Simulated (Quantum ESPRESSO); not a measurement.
# Monolayer ZrBrN: surface electronic structure, part 6 of 7

Aim: the bands that angle-resolved photoemission would see on monolayer ZrBrN, and the vacuum level.

Quantum ESPRESSO 7.5; DFT, PBEsol, plane waves, ultrasoft GBRV pseudopotentials, scalar-relativistic.

So far. Step 2 (The crystal that the slab is cut from): At this level the gap is 1.54 eV on the k-mesh of the self-consistent run, which can miss the band edges.

### 7. Bands by layer (continued)

Peaks of A(k,E) at the labelled points: for each region the eleven nearest the zero at most, each over 6 % of that point's highest, and the highest may be left out; weight and spread sum the levels within three half widths or 0.3 eV, so near peaks share levels. Peaks of the spectral function, the first 40 of 92 rows:

```tsv
point	weight on	E (eV)	A (1/eV)	weight near the peak	rms spread of levels (eV)
X	total	-3.86	3.601	2	0
X	total	-3	7.04	6	0.235
X	total	-2.52	4.286	6	0.235
X	total	-1.02	6.186	4	0.047
X	total	3.58	4.751	4	0.126
X	total	3.7	4.786	4	0.126
X	total	4.6	3.613	2	0
X	total	5.52	3.442	2	0
X	top	-3.88	1.316	0.773	0
X	top	-3	1.286	1.409	0.248
X	top	-2.52	1.406	1.409	0.248
X	top	-0.98	1.722	1.078	0.031
X	top	3.56	0.841	0.687	0.126
X	top	4.62	0.895	0.502	0
X	top	5.52	1.001	0.588	0
X	middle	-3.86	0.974	0.453	0
X	middle	-3	4.468	3.182	0.18
X	middle	-1.06	2.979	1.844	0.022
X	middle	3.7	3.119	2.625	0.126
X	middle	4.6	1.828	0.996	0
X	middle	5.52	1.443	0.822	0
Γ	total	-4.54	1.867	1	0
Γ	total	-3.6	4.93	3	0.021
Γ	total	-2.02	4.243	5	0.312
Γ	total	-1.52	3.692	5	0.368
Γ	total	-1.06	2.63	4	0.415
Γ	total	-0.5	2.259	3	0.425
Γ	total	-0.02	2.034	2	0.251
Γ	total	1.8	1.757	1	0
Γ	total	3.26	3.29	2	0.036
Γ	total	4.46	3.814	3	0.157
Γ	total	5.54	3.163	3	0.252
Γ	top	-4.54	0.346	0.186	0
Γ	top	-3.6	0.673	0.388	0.022
Γ	top	-2	1.545	1.96	0.305
Γ	top	-1.5	1.637	2.147	0.359
Γ	top	-1.08	1.113	1.704	0.385
Γ	top	-0.52	0.692	0.826	0.343
Γ	top	1.8	0.179	0.084	0
Γ	top	3.28	0.911	0.559	0.036
```

States with weight above 0.08 nearest the zero at X of the zone, within the window kept, -4.7 to 5.7 eV (levels that the program groups as degenerate share a row):

```tsv
E (eV)	weight, total	weight, top	weight, middle
-3.87	2.00	0.77	0.45
-3.00	2.00	0.15	1.71
-3.00	2.00	0.51	0.99
-2.50	2.00	0.76	0.49
-1.06	2.00	0.13	1.74
-0.97	2.00	0.95	0.10
3.50	2.00	0.36	1.29
3.75	2.00	0.33	1.34
4.61	2.00	0.50	1.00
5.53	2.00	0.59	0.82
```

States with weight above 0.08 nearest the zero at Γ of the zone, within the window kept, -4.7 to 5.7 eV (levels that the program groups as degenerate share a row):

```tsv
E (eV)	weight, total	weight, top	weight, middle
-2.27	1.00	0.26	0.48
-2.05	1.00	0.35	0.30
-1.96	1.00	0.40	0.20
-1.58	1.00	0.46	0.07
-1.42	1.00	0.49	0.03
-1.04	1.00	0.44	0.11
-0.50	1.00	0.31	0.38
0.00	1.00	0.07	0.85
1.79	1.00	0.08	0.83
3.23	1.00	0.26	0.49
```

States with weight above 0.08 nearest the zero at Y of the zone, within the window kept, -4.7 to 5.7 eV (levels that the program groups as degenerate share a row):

```tsv
E (eV)	weight, total	weight, top	weight, middle
-3.75	2.00	0.51	0.98
-3.48	2.00	0.06	1.88
-3.41	2.00	0.21	1.58
-2.66	2.00	0.95	0.10
-1.57	2.00	0.69	0.63
-0.97	2.00	0.88	0.23
2.86	2.00	0.50	1.00
3.92	2.00	0.49	1.03
4.20	2.00	0.34	1.32
```

States with weight above 0.08 nearest the zero at S of the zone, within the window kept, -4.7 to 5.7 eV (levels that the program groups as degenerate share a row):

```tsv
E (eV)	weight, total	weight, top	weight, middle
-4.72	2.00	0.18	1.63
-3.39	2.00	0.80	0.40
-2.52	2.00	0.89	0.22
-2.43	2.00	0.40	1.20
-1.69	2.00	0.73	0.53
-1.57	2.00	0.20	1.60
3.15	2.00	0.51	0.99
3.27	2.00	0.24	1.51
4.98	2.00	0.35	1.30
5.52	2.00	0.51	0.98
```

### 8. Constant-energy maps: self-consistent run

Analysers record intensity over the zone at fixed energy, so the same weights are taken on a square grid of wave vectors.

The input, scf.in:

```
&control
  calculation = 'scf'
  prefix = 'pes'
  outdir = './tmp'
  pseudo_dir = './pp'
  tprnfor = .true.
/
&system
  ibrav = 0
  nat = 6
  ntyp = 3
  ecutwfc = 40.0
  ecutrho = 200.0
  occupations = 'smearing'
  nbnd = 33
  smearing = 'fd'
  degauss = 0.00147
/
&electrons
  conv_thr = 3.6e-08
  mixing_beta = 0.3
  electron_maxstep = 120
  mixing_mode = 'local-TF'
/
ATOMIC_SPECIES
Br 79.9040 br_pbesol_v1.4.uspp.F.UPF
Zr 91.2240 zr_pbesol_v1.uspp.F.UPF
N 14.0070 n_pbesol_v1.2.uspp.F.UPF
CELL_PARAMETERS angstrom
 3.565302880 0.000000000 0.000000000
 0.000000000 4.073706790 0.000000000
 0.000000000 0.000000000 21.090700000
ATOMIC_POSITIONS crystal
Br 0.500000000 0.500000000 0.640075020
Zr 0.000000000 0.500000000 0.541794220
N 0.000000000 0.000000000 0.513503130
N 0.500000000 0.500000000 0.486496870
Zr 0.500000000 0.000000000 0.458205780
Br 0.000000000 0.000000000 0.359924980
K_POINTS automatic
8 6 1 0 0 0
```

The run is started by

```console
OMP_NUM_THREADS=1 mpirun -n 4 pw.x -nk 4 -in scf.in > scf.out
```

The log of the run:

```text
[banner, memory and clock lines left out]
Program PWSCF v.7.5 starts

          URL

     Message from routine setup:
     using ibrav=0 with symmetry is DISCOURAGED, use correct ibrav instead

     G-vector sticks info

     bravais-lattice index     =            0
     lattice parameter (alat)  =       6.7374  a.u.
     unit-cell volume          =    2067.1586 (a.u.)^3
     number of atoms/cell      =            6
     number of atomic types    =            3
     number of electrons       =        48.00
     number of Kohn-Sham states=           33
     kinetic-energy cutoff     =      40.0000  Ry
     charge density cutoff     =     200.0000  Ry
     scf convergence threshold =      3.6E-08
     mixing beta               =       0.3000
     number of iterations used =            8  local-TF  mixing
     Exchange-correlation= SLA  PW   PSX  PSC
                           (   1   4  10   8   0   0   0)

     celldm(1)=   6.737446  celldm(2)=   0.000000  celldm(3)=   0.000000
     celldm(4)=   0.000000  celldm(5)=   0.000000  celldm(6)=   0.000000

     crystal axes: (cart. coord. in units of alat)
               a(1) = (   1.000000   0.000000   0.000000 )
               a(2) = (   0.000000   1.142598   0.000000 )
               a(3) = (   0.000000   0.000000   5.915542 )

     reciprocal axes: (cart. coord. in units 2 pi/alat)
               b(1) = (  1.000000  0.000000  0.000000 )
               b(2) = (  0.000000  0.875199  0.000000 )
               b(3) = (  0.000000  0.000000  0.169046 )

     PseudoPot. # 1 for Br read from file:
     ./pp/br_pbesol_v1.4.uspp.F.UPF
     Pseudo is Ultrasoft + core correction, Zval =  7.0
     Generated by new atomic code, or converted to UPF format
     Using radial grid of  879 points,  6 beta functions with:
                l(1) =   0
                l(2) =   0
                l(3) =   1
                l(4) =   1
                l(5) =   2
                l(6) =   2
     Q(r) pseudized with  8 coefficients,  rinner =    1.200   1.200   1.200
                                                       1.200   1.200

     PseudoPot. # 2 for Zr read from file:
     ./pp/zr_pbesol_v1.uspp.F.UPF
     Pseudo is Ultrasoft + core correction, Zval = 12.0
     Generated by new atomic code, or converted to UPF format
     Using radial grid of  887 points,  6 beta functions with:
                l(1) =   0
                l(2) =   0
                l(3) =   1
                l(4) =   1
                l(5) =   2
                l(6) =   2
     Q(r) pseudized with  6 coefficients,  rinner =    1.200   1.200   1.200
                                                       1.200   1.200

     PseudoPot. # 3 for N  read from file:
     ./pp/n_pbesol_v1.2.uspp.F.UPF
     Pseudo is Ultrasoft + core correction, Zval =  5.0
     Generated by new atomic code, or converted to UPF format
     Using radial grid of  729 points,  4 beta functions with:
                l(1) =   0
                l(2) =   0
                l(3) =   1
                l(4) =   1
     Q(r) pseudized with  8 coefficients,  rinner =    0.900   0.900   0.900

     atomic species   valence    mass     pseudopotential
     Br                7.00    79.90400     Br( 1.00)
     Zr               12.00    91.22400     Zr( 1.00)
     N                 5.00    14.00700     N ( 1.00)

      8 Sym. Ops., with inversion, found ( 4 have fractional translation)

   Cartesian axes

     site n.     atom                  positions (alat units)
         1        Br     tau(   1) = (   0.5000000   0.5712988   3.7863909  )
         2        Zr     tau(   2) = (   0.0000000   0.5712988   3.2050066  )
         3        N      tau(   3) = (   0.0000000   0.0000000   3.0376495  )
         4        N      tau(   4) = (   0.5000000   0.5712988   2.8778928  )
         5        Zr     tau(   5) = (   0.5000000   0.0000000   2.7105357  )
         6        Br     tau(   6) = (   0.0000000   0.0000000   2.1291514  )

     number of k points=    20  Fermi-Dirac smearing, width (Ry)=  0.0015
                       cart. coord. in units 2pi/alat
        k(    1) = (   0.0000000   0.0000000   0.0000000), wk =   0.0416667
        k(    2) = (   0.0000000   0.1458664   0.0000000), wk =   0.0833333
        k(    3) = (   0.0000000   0.2917329   0.0000000), wk =   0.0833333
        k(    4) = (   0.0000000  -0.4375993   0.0000000), wk =   0.0416667
        k(    5) = (   0.1250000   0.0000000   0.0000000), wk =   0.0833333
        k(    6) = (   0.1250000   0.1458664   0.0000000), wk =   0.1666667
        k(    7) = (   0.1250000   0.2917329   0.0000000), wk =   0.1666667
        k(    8) = (   0.1250000  -0.4375993   0.0000000), wk =   0.0833333
        k(    9) = (   0.2500000   0.0000000   0.0000000), wk =   0.0833333
        k(   10) = (   0.2500000   0.1458664   0.0000000), wk =   0.1666667
        k(   11) = (   0.2500000   0.2917329   0.0000000), wk =   0.1666667
        k(   12) = (   0.2500000  -0.4375993   0.0000000), wk =   0.0833333
        k(   13) = (   0.3750000   0.0000000   0.0000000), wk =   0.0833333
        k(   14) = (   0.3750000   0.1458664   0.0000000), wk =   0.1666667
        k(   15) = (   0.3750000   0.2917329   0.0000000), wk =   0.1666667
        k(   16) = (   0.3750000  -0.4375993   0.0000000), wk =   0.0833333
        k(   17) = (  -0.5000000   0.0000000   0.0000000), wk =   0.0416667
        k(   18) = (  -0.5000000   0.1458664   0.0000000), wk =   0.0833333
        k(   19) = (  -0.5000000   0.2917329   0.0000000), wk =   0.0833333
        k(   20) = (  -0.5000000  -0.4375993   0.0000000), wk =   0.0416667

     Dense  grid:    98667 G-vectors     FFT dimensions: (  32,  36, 180)

     Smooth grid:    70757 G-vectors     FFT dimensions: (  30,  32, 162)

     Initial potential from superposition of free atoms

     starting charge      47.9960, renormalised to      48.0000

     negative rho (up, down):  1.216E-01 0.000E+00
     Starting wfcs are   42 randomized atomic wfcs

     per-process dynamical memory:    97.5 Mb

     Self-consistent Calculation

     iteration #  1     ecut=    40.00 Ry     beta= 0.30
     Davidson diagonalization with overlap
     ethr =  1.00E-02,  avg # of iterations =  2.0

     negative rho (up, down):  1.214E-01 0.000E+00

     total energy              =    -320.33111105 Ry
     estimated scf accuracy    <       2.13980441 Ry

     iteration #  2     ecut=    40.00 Ry     beta= 0.30
     Davidson diagonalization with overlap
     ethr =  4.46E-03,  avg # of iterations =  1.2

     negative rho (up, down):  1.229E-01 0.000E+00

     total energy              =    -320.08356609 Ry
[...]
Davidson diagonalization with overlap
     ethr =  3.20E-06,  avg # of iterations =  4.1

     negative rho (up, down):  1.311E-01 0.000E+00

     total energy              =    -320.22148904 Ry
     estimated scf accuracy    <       0.00034554 Ry

     iteration # 12     ecut=    40.00 Ry     beta= 0.30
     Davidson diagonalization with overlap
     ethr =  7.20E-07,  avg # of iterations =  9.3

     negative rho (up, down):  1.288E-01 0.000E+00

     total energy              =    -320.22152512 Ry
     estimated scf accuracy    <       0.00008656 Ry

     iteration # 13     ecut=    40.00 Ry     beta= 0.30
     Davidson diagonalization with overlap
     ethr =  1.80E-07,  avg # of iterations =  7.0

     negative rho (up, down):  1.277E-01 0.000E+00

     total energy              =    -320.22157606 Ry
     estimated scf accuracy    <       0.00005069 Ry

     iteration # 14     ecut=    40.00 Ry     beta= 0.30
     Davidson diagonalization with overlap
     ethr =  1.06E-07,  avg # of iterations =  5.5

     negative rho (up, down):  1.279E-01 0.000E+00

     total energy              =    -320.22158911 Ry
     estimated scf accuracy    <       0.00000450 Ry

     iteration # 15     ecut=    40.00 Ry     beta= 0.30
     Davidson diagonalization with overlap
     ethr =  9.38E-09,  avg # of iterations =  4.7

     negative rho (up, down):  1.279E-01 0.000E+00

     total energy              =    -320.22159016 Ry
     estimated scf accuracy    <       0.00000657 Ry

     iteration # 16     ecut=    40.00 Ry     beta= 0.30
     Davidson diagonalization with overlap
     ethr =  9.38E-09,  avg # of iterations =  2.0

     negative rho (up, down):  1.279E-01 0.000E+00

     total energy              =    -320.22159139 Ry
     estimated scf accuracy    <       0.00000027 Ry

     iteration # 17     ecut=    40.00 Ry     beta= 0.30
     Davidson diagonalization with overlap
     ethr =  5.63E-10,  avg # of iterations =  4.7

     negative rho (up, down):  1.279E-01 0.000E+00

     total energy              =    -320.22159135 Ry
     estimated scf accuracy    <       0.00000050 Ry

     iteration # 18     ecut=    40.00 Ry     beta= 0.30
     Davidson diagonalization with overlap
     ethr =  5.63E-10,  avg # of iterations =  2.0

     negative rho (up, down):  1.279E-01 0.000E+00

     total energy              =    -320.22159135 Ry
     estimated scf accuracy    <       0.00000008 Ry

     iteration # 19     ecut=    40.00 Ry     beta= 0.30
     Davidson diagonalization with overlap
     ethr =  1.66E-10,  avg # of iterations =  5.0

     negative rho (up, down):  1.279E-01 0.000E+00

     total energy              =    -320.22159138 Ry
     estimated scf accuracy    <       0.00000007 Ry

     iteration # 20     ecut=    40.00 Ry     beta= 0.30
     Davidson diagonalization with overlap
     ethr =  1.38E-10,  avg # of iterations =  1.9

     negative rho (up, down):  1.279E-01 0.000E+00

     End of self-consistent calculation

          k = 0.0000 0.0000 0.0000 (  8843 PWs)   bands (ev):

   -49.1495 -49.0417 -27.5217 -27.4469 -27.2797 -27.1636 -27.0398 -26.9960
   -15.3519 -15.1816 -14.1809 -13.9086  -5.5476  -4.6404  -4.6085  -4.5894
    -3.2787  -3.0612  -2.9617  -2.5897  -2.4267  -2.0474  -1.5099  -1.0069
     0.7866   2.2260   2.2977   3.4060   3.4593   3.7620   4.4535   4.6205
     5.0512

          k = 0.0000 0.1459 0.0000 (  8839 PWs)   bands (ev):

   -49.1415 -49.0482 -27.5485 -27.5122 -27.2595 -27.1262 -27.0489 -27.0137
   -15.2923 -15.1612 -14.0117 -13.7315  -5.6305  -4.6492  -4.6444  -4.4954
    -3.5107  -3.3169  -2.9981  -2.6607  -2.6558  -2.0402  -1.7336  -1.3268
     1.4572   2.1342   2.4529   2.7255   3.3973   3.8388   4.3059   4.9564
     5.3381

          k = 0.0000 0.2917 0.0000 (  8818 PWs)   bands (ev):

   -49.1203 -49.0664 -27.6101 -27.6097 -27.2052 -27.0813 -27.0632 -27.0595
   -15.1847 -15.1238 -13.6083 -13.3920  -5.4713  -4.7514  -4.6060  -4.4442
    -4.0103  -3.5772  -3.4618  -3.2535  -2.6416  -2.2671  -2.0150  -1.9150
     2.0258   2.1375   2.3864   2.5497   3.3711   3.4222   5.1822   5.4020
     5.7911

          k = 0.0000-0.4376 0.0000 (  8828 PWs)   bands (ev):

   -49.0926 -49.0926 -27.6470 -27.6470 -27.1329 -27.1329 -27.0640 -27.0640
   -15.1206 -15.1206 -13.3023 -13.3023  -4.7531  -4.7531  -4.4898  -4.4898
    -4.4160  -4.4160  -3.6680  -3.6680  -2.5804  -2.5804  -1.9771  -1.9771
     1.8515   1.8515   2.9146   2.9146   3.1931   3.1931   5.6369   5.6369
     6.2888

          k = 0.1250 0.0000 0.0000 (  8833 PWs)   bands (ev):

[...]
5.1297

          k = 0.1250 0.1459 0.0000 (  8836 PWs)   bands (ev):

[...]
5.3305

          k = 0.1250 0.2917 0.0000 (  8819 PWs)   bands (ev):

[...]
5.4779

          k = 0.1250-0.4376 0.0000 (  8818 PWs)   bands (ev):

[...]
5.9247

          k = 0.2500 0.0000 0.0000 (  8818 PWs)   bands (ev):

[...]
5.0093

          k = 0.2500 0.1459 0.0000 (  8819 PWs)   bands (ev):

[...]
5.4464

          k = 0.2500 0.2917 0.0000 (  8828 PWs)   bands (ev):

[...]
6.0916

          k = 0.2500-0.4376 0.0000 (  8826 PWs)   bands (ev):

[...]
6.4580

          k = 0.3750 0.0000 0.0000 (  8836 PWs)   bands (ev):

[...]
5.9543

          k = 0.3750 0.1459 0.0000 (  8824 PWs)   bands (ev):

[...]
6.1969

          k = 0.3750 0.2917 0.0000 (  8829 PWs)   bands (ev):

[...]
6.1507

          k = 0.3750-0.4376 0.0000 (  8868 PWs)   bands (ev):

[...]
6.5632

          k =-0.5000 0.0000 0.0000 (  8838 PWs)   bands (ev):

[...]
5.8017

          k =-0.5000 0.1459 0.0000 (  8834 PWs)   bands (ev):

[...]
5.9829

          k =-0.5000 0.2917 0.0000 (  8846 PWs)   bands (ev):

   -49.0764 -49.0764 -27.7079 -27.7079 -27.2753 -27.2753 -27.0776 -27.0776
   -14.8180 -14.8180 -13.1912 -13.1912  -5.4834  -5.4834  -4.4373  -4.4373
    -3.7893  -3.7893  -3.4598  -3.4598  -2.6279  -2.6279  -1.8789  -1.8789
     2.0402   2.0402   2.4268   2.4268   3.6222   3.6222   4.5304   4.5304
     6.0849

          k =-0.5000-0.4376 0.0000 (  8852 PWs)   bands (ev):

   -49.0756 -49.0756 -27.7405 -27.7405 -27.2710 -27.2710 -27.0776 -27.0776
   -14.7945 -14.7945 -12.9663 -12.9663  -5.7283  -5.7283  -4.4000  -4.4000
    -3.5253  -3.5253  -3.4338  -3.4338  -2.6954  -2.6954  -2.5784  -2.5784
     2.1460   2.1460   2.2581   2.2581   3.9739   3.9739   4.5160   4.5160
     6.3513

     the Fermi energy is    -0.2509 ev

!    total energy              =    -320.22159138 Ry
     estimated scf accuracy    <          7.2E-09 Ry
     smearing contrib. (-TS)   =       0.00000000 Ry
     internal energy E=F+TS    =    -320.22159138 Ry

     The total energy is F=E-TS. E is the sum of the following terms:
     one-electron contribution =   -1950.86425845 Ry
     hartree contribution      =     979.56208473 Ry
     xc contribution           =     -85.52828837 Ry
     ewald contribution        =     736.60887072 Ry

     convergence has been achieved in  20 iterations

     negative rho (up, down):  1.279E-01 0.000E+00

     Forces acting on atoms (cartesian axes, Ry/au):

     atom    1 type  1   force =     0.00000000    0.00000000    0.00280141
     atom    2 type  2   force =     0.00000000    0.00000000    0.00130434
     atom    3 type  3   force =     0.00000000    0.00000000   -0.00076579
     atom    4 type  3   force =     0.00000000    0.00000000    0.00076579
     atom    5 type  2   force =     0.00000000    0.00000000   -0.00130434
     atom    6 type  1   force =     0.00000000    0.00000000   -0.00280141

     Total force =     0.004502     Total SCF correction =     0.000165

     XML data file, charge density, pseudopotentials, collected wavefunctions

                                        0.00s GPU  (     597 calls)
```

The job ended after 43 s (4 MPI ranks of AMD EPYC 9R14 (Zen 4), shared host).

Numbers from this step:

- Fermi energy: -0.2509 eV
- gap on the k-mesh: 1.793 eV

(Continued in part 7 of 7.)

[Logs are printed without paths, hosts, clocks, repeated set-up lines and the standing remarks that a program may print on its own settings, such as how far it seeks lower states.]

[Hosts, paths, dates, database ids (printed as entryN), source tags and the programs' standing remarks are cut or masked in the printed files.]

[Maps of the electrostatic potential energy from the unnamed code leave out the sawtooth potential of an applied field or a dipole correction, so their vacuum need not be flat; work functions include it.]
